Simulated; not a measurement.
# Na2S: valence-band photoemission, part 2 of 2

Wanted: projected DOS of Na2S, weighted into photoemission and X-ray emission spectra, at several levels of theory.

DFT, PBE, plane-wave PAW, default files, scalar-relativistic (the session's first sound run).

So far. Step 5 (Another set of PAW files): The gap on the path, least direct gap on the path and gap on the k-mesh move by 0.02 eV at most against the base run, so this change doesn't matter for them. Step 5 (Another set of PAW files): The path shows a direct gap of 2.46 eV (valence top at Γ, conduction bottom at Γ).

The database entry behind the starting cell differs from later determinations by our own check (about 0.15 % long), so it need not match the best structure at ambient conditions.

## 6. Other settings

This step: DFT, PBE, plane-wave PAW, default files, scalar-relativistic; changed: scf.occupations.method = "methfessel_paxton", scf.occupations.width = 0.3.

Other settings are tried.

File input.yaml:

```yaml
crystal:
  lattice:
    - [0.0, 3.2735, 3.2735]
    - [3.2735, 0.0, 3.2735]
    - [3.2735, 3.2735, 0.0]
  atoms:
    - { symbol: S, position: [0.0, 0.0, 0.0] }
    - { symbol: Na, position: [0.75, 0.75, 0.75] }
    - { symbol: Na, position: [0.25, 0.25, 0.25] }
kpoints:
  mp_grid: { grid: [8, 8, 8] }
scf:
  occupations: { method: methfessel_paxton, width: 0.3 }
  n_extra_bands: 10
hamiltonian:
  xc: pbe
  pseudopotentials: { kind: paw }
output:
  forces: true
  stress: true
  dos:
    projected: true
    de: 0.05
    e_range: [-28, 12]
    nscf_kmesh: { grid: [12, 12, 12] }
```

On the command line:

```console
dft run input.yaml --threads 2 --pin off --max-ram 4096MiB --backend cpu --events-out ev --progress --plain --runs-dir out
```

The job ended after 2.6 s (2 threads of Arm Neoverse V2, shared host; peak memory 0.31 GiB).

Residual by cycle:

cycle, log10 residual and a bar from the least value:
```
        1       -3.6 #############################
        2       -3.5 ##############################
        3       -4.8 ####################
        4       -5.6 #############
        5       -5.7 #############
        6       -6.3 ########
        7       -7.3
```

The run finished with changed settings (scf.occupations.method = "methfessel_paxton" and scf.occupations.width = 0.3); it serves as a test.

Side by side:

```tsv
quantity	this run	sound run	difference
free energy (eV)	-3878.1	-3878.1	1.1e-8
energy at zero smearing (eV)	-3878.1	-3878.1	1.0e-8
Fermi energy (eV)	3.3198	3.2839	0.0359
pressure (GPa)	0.27673	0.27676	-2.8e-5
```

## 7. Other settings: basis.ecutwfc = "33.1 Ry"

This step: DFT, PBE, plane-wave PAW, default files, scalar-relativistic; changed: basis.ecutwfc = "33.1 Ry".

Some settings are changed to see whether the read-outs move.

input.yaml: that of step 6 with these lines changed.

```diff
@@ -12,3 +12,3 @@
 scf:
-  occupations: { method: methfessel_paxton, width: 0.3 }
+  occupations: { method: fermi_dirac, width: 0.02 }
   n_extra_bands: 10
@@ -25 +25,3 @@
     nscf_kmesh: { grid: [12, 12, 12] }
+basis:
+  ecutwfc: "33.1 Ry"
```

It took 2.9 s on 2 threads; peak memory 0.34 GiB.

Numbers from this step:

```
free energy                                    : -3878.1427 eV
Fermi energy                                   : 3.284 eV
pressure                                       : 0.2770 GPa
gap on the k-mesh                              : 2.479 eV
share of occupied states in no projected shell : 0.0043 of the occupied states in the window
```

Simulated valence spectra by photon energy, shown to 13 eV, since a deeper line would dwarf them at some energies; the 100 % can be that line's tail at the edge; this run's widths, added to any smearing of the DOS itself: Gaussian 0.35 eV, Lorentzian 0.1 eV plus 0.03 an eV of depth. Intensity against binding energy, zero at the valence-band maximum; values in % of the maximum within 13 eV:

```tsv
binding energy (eV)	21.2 eV	100 eV	1486.7 eV	5414.7 eV	5950 eV
-1.0	0.934	1.27	0.518	0.164	0.153
-0.5	2.78	3.12	1.37	0.373	0.342
0.0	50.5	50.6	22.9	5.41	4.86
0.5	79.3	79.6	36.7	9.19	8.33
1.0	38.0	39.0	19.7	6.40	5.97
1.5	30.2	31.2	15.9	5.28	4.94
2.0	2.41	2.90	1.37	0.484	0.456
2.5	0.802	1.30	0.553	0.231	0.222
3.0	0.437	0.955	0.385	0.189	0.183
3.5	0.280	0.830	0.328	0.184	0.180
4.0	0.196	0.783	0.313	0.196	0.193
4.5	0.145	0.775	0.322	0.220	0.217
5.0	0.112	0.792	0.350	0.257	0.254
5.5	0.0895	0.829	0.398	0.310	0.308
6.0	0.0730	0.886	0.473	0.387	0.385
6.5	0.0607	0.968	0.587	0.502	0.500
7.0	0.0513	1.09	0.769	0.683	0.681
7.5	0.0440	1.27	1.08	0.992	0.990
8.0	0.0381	1.58	1.67	1.58	1.58
8.5	0.0333	2.25	3.03	2.94	2.94
9.0	-	4.33	7.50	7.41	7.40
9.5	-	18.4	38.7	38.7	38.7
10.0	-	41.4	89.5	89.4	89.4
10.5	-	8.90	17.1	17.0	17.0
11.0	-	3.48	4.85	4.72	4.71
11.5	-	2.48	2.35	2.20	2.20
12.0	-	2.21	1.44	1.29	1.28
12.5	-	2.19	1.02	0.850	0.846
```

Spectra as before, but with a recipe of its own (widths, and in some runs the light), which changes peak heights and what is resolved: Gaussian 0.35 eV, Lorentzian 0.1 eV plus 0.03 times the binding energy, linear light, analyser at 0°, Fermi edge at 300 K; some photon energies differ too.

Side by side:

```tsv
quantity	this run	base run	difference
gap on the k-mesh (eV)	2.4787	2.4786	6.7e-5
```

The gap on the k-mesh moves by 0.00 eV at most against the base run, so this change doesn't matter for them.

## 8. Summary of results

* least gap on the mesh and the path: 2.48 eV
* strongest listed peak within 13 eV of the zero, at 1486.7 eV: 9.9 eV binding, mostly S 3s
* strongest listed peak within 13 eV of the zero, at 21.2 eV: 0.3 eV binding, mostly S 3p
* PBE (4.5 s on 2 threads): gap 2.48 eV, highest Al Kα peak within 13 eV at 9.9 eV (S 3s)
* r²SCAN (9.2 s on 2 threads): gap 3.03 eV, highest Al Kα peak within 13 eV at 10.3 eV (S 3s)
* PBE0 (11 s on 2 threads): gap 4.13 eV on a coarse mesh, an upper bound, highest Al Kα peak within 13 eV at 11.0 eV (S 3s)
* another set of paw files (25 s on 2 threads): gap 2.46 eV, highest Al Kα peak within 13 eV at 9.9 eV (S 3s)
* other settings #2 (2.9 s on 2 threads): gap 2.48 eV, highest Al Kα peak within 13 eV at 9.9 eV (S 3s)

Na2S is an insulator or semiconductor at the base level (gap 2.48 eV), and its valence spectrum changes with photon energy as the shells' cross sections do. At 1486.7 eV the valence spectrum has its highest listed peaks within 13 eV at 0.3 eV (S 3p), 1.3 eV (S 3p) and 9.9 eV (S 3s), and the deeper Na 2p line at 22.2 eV is higher still (without the spin–orbit splitting that a measurement shows). The shell named is the one with most of the intensity, cross sections included, not always the one with most states there. In the main run, from 1486.7 eV towards hard X-rays the S 3s share grows by 43 points, as its cross section falls more slowly with photon energy than those of the shells it gains on. With r²SCAN, the gap on the path moves from 2.48 to 3.03 eV. On its own mesh the hybrid gives a gap of 4.13 eV; that mesh may miss the band edges, so it is an upper bound and isn't set against the base run's. With potentials jth, the gap on the path moves from 2.48 to 2.46 eV. At 21.2 eV the area is led by S 3p (99 %), at 8047.8 eV by S 3s (66 %), a shell that the model's window at 21.2 eV leaves out. These are Kohn–Sham levels; self-energy shifts and satellites are missing. Each run has its own recipe for the spectra (widths, photon energies, in some runs the light), so peak heights and places can differ between runs for that reason too. Semilocal Kohn–Sham gaps are too small as a rule. Runs of this task that aren't shown: a run on the same cell and settings as one shown.

[Logs are printed without paths, hosts, clocks, repeated set-up lines and the standing remarks that a program may print on its own settings, such as how far it seeks lower states.]

[Hosts, paths, dates, database ids (printed as entryN), source tags and the programs' standing remarks are cut or masked in the printed files.]

[Maps of the electrostatic potential energy from the program leave out the sawtooth potential of an applied field or a dipole correction, so their vacuum need not be flat; work functions include it.]

[Peak lists hold at most the 14 tallest peaks of each spectrum; further lines can be left out.]
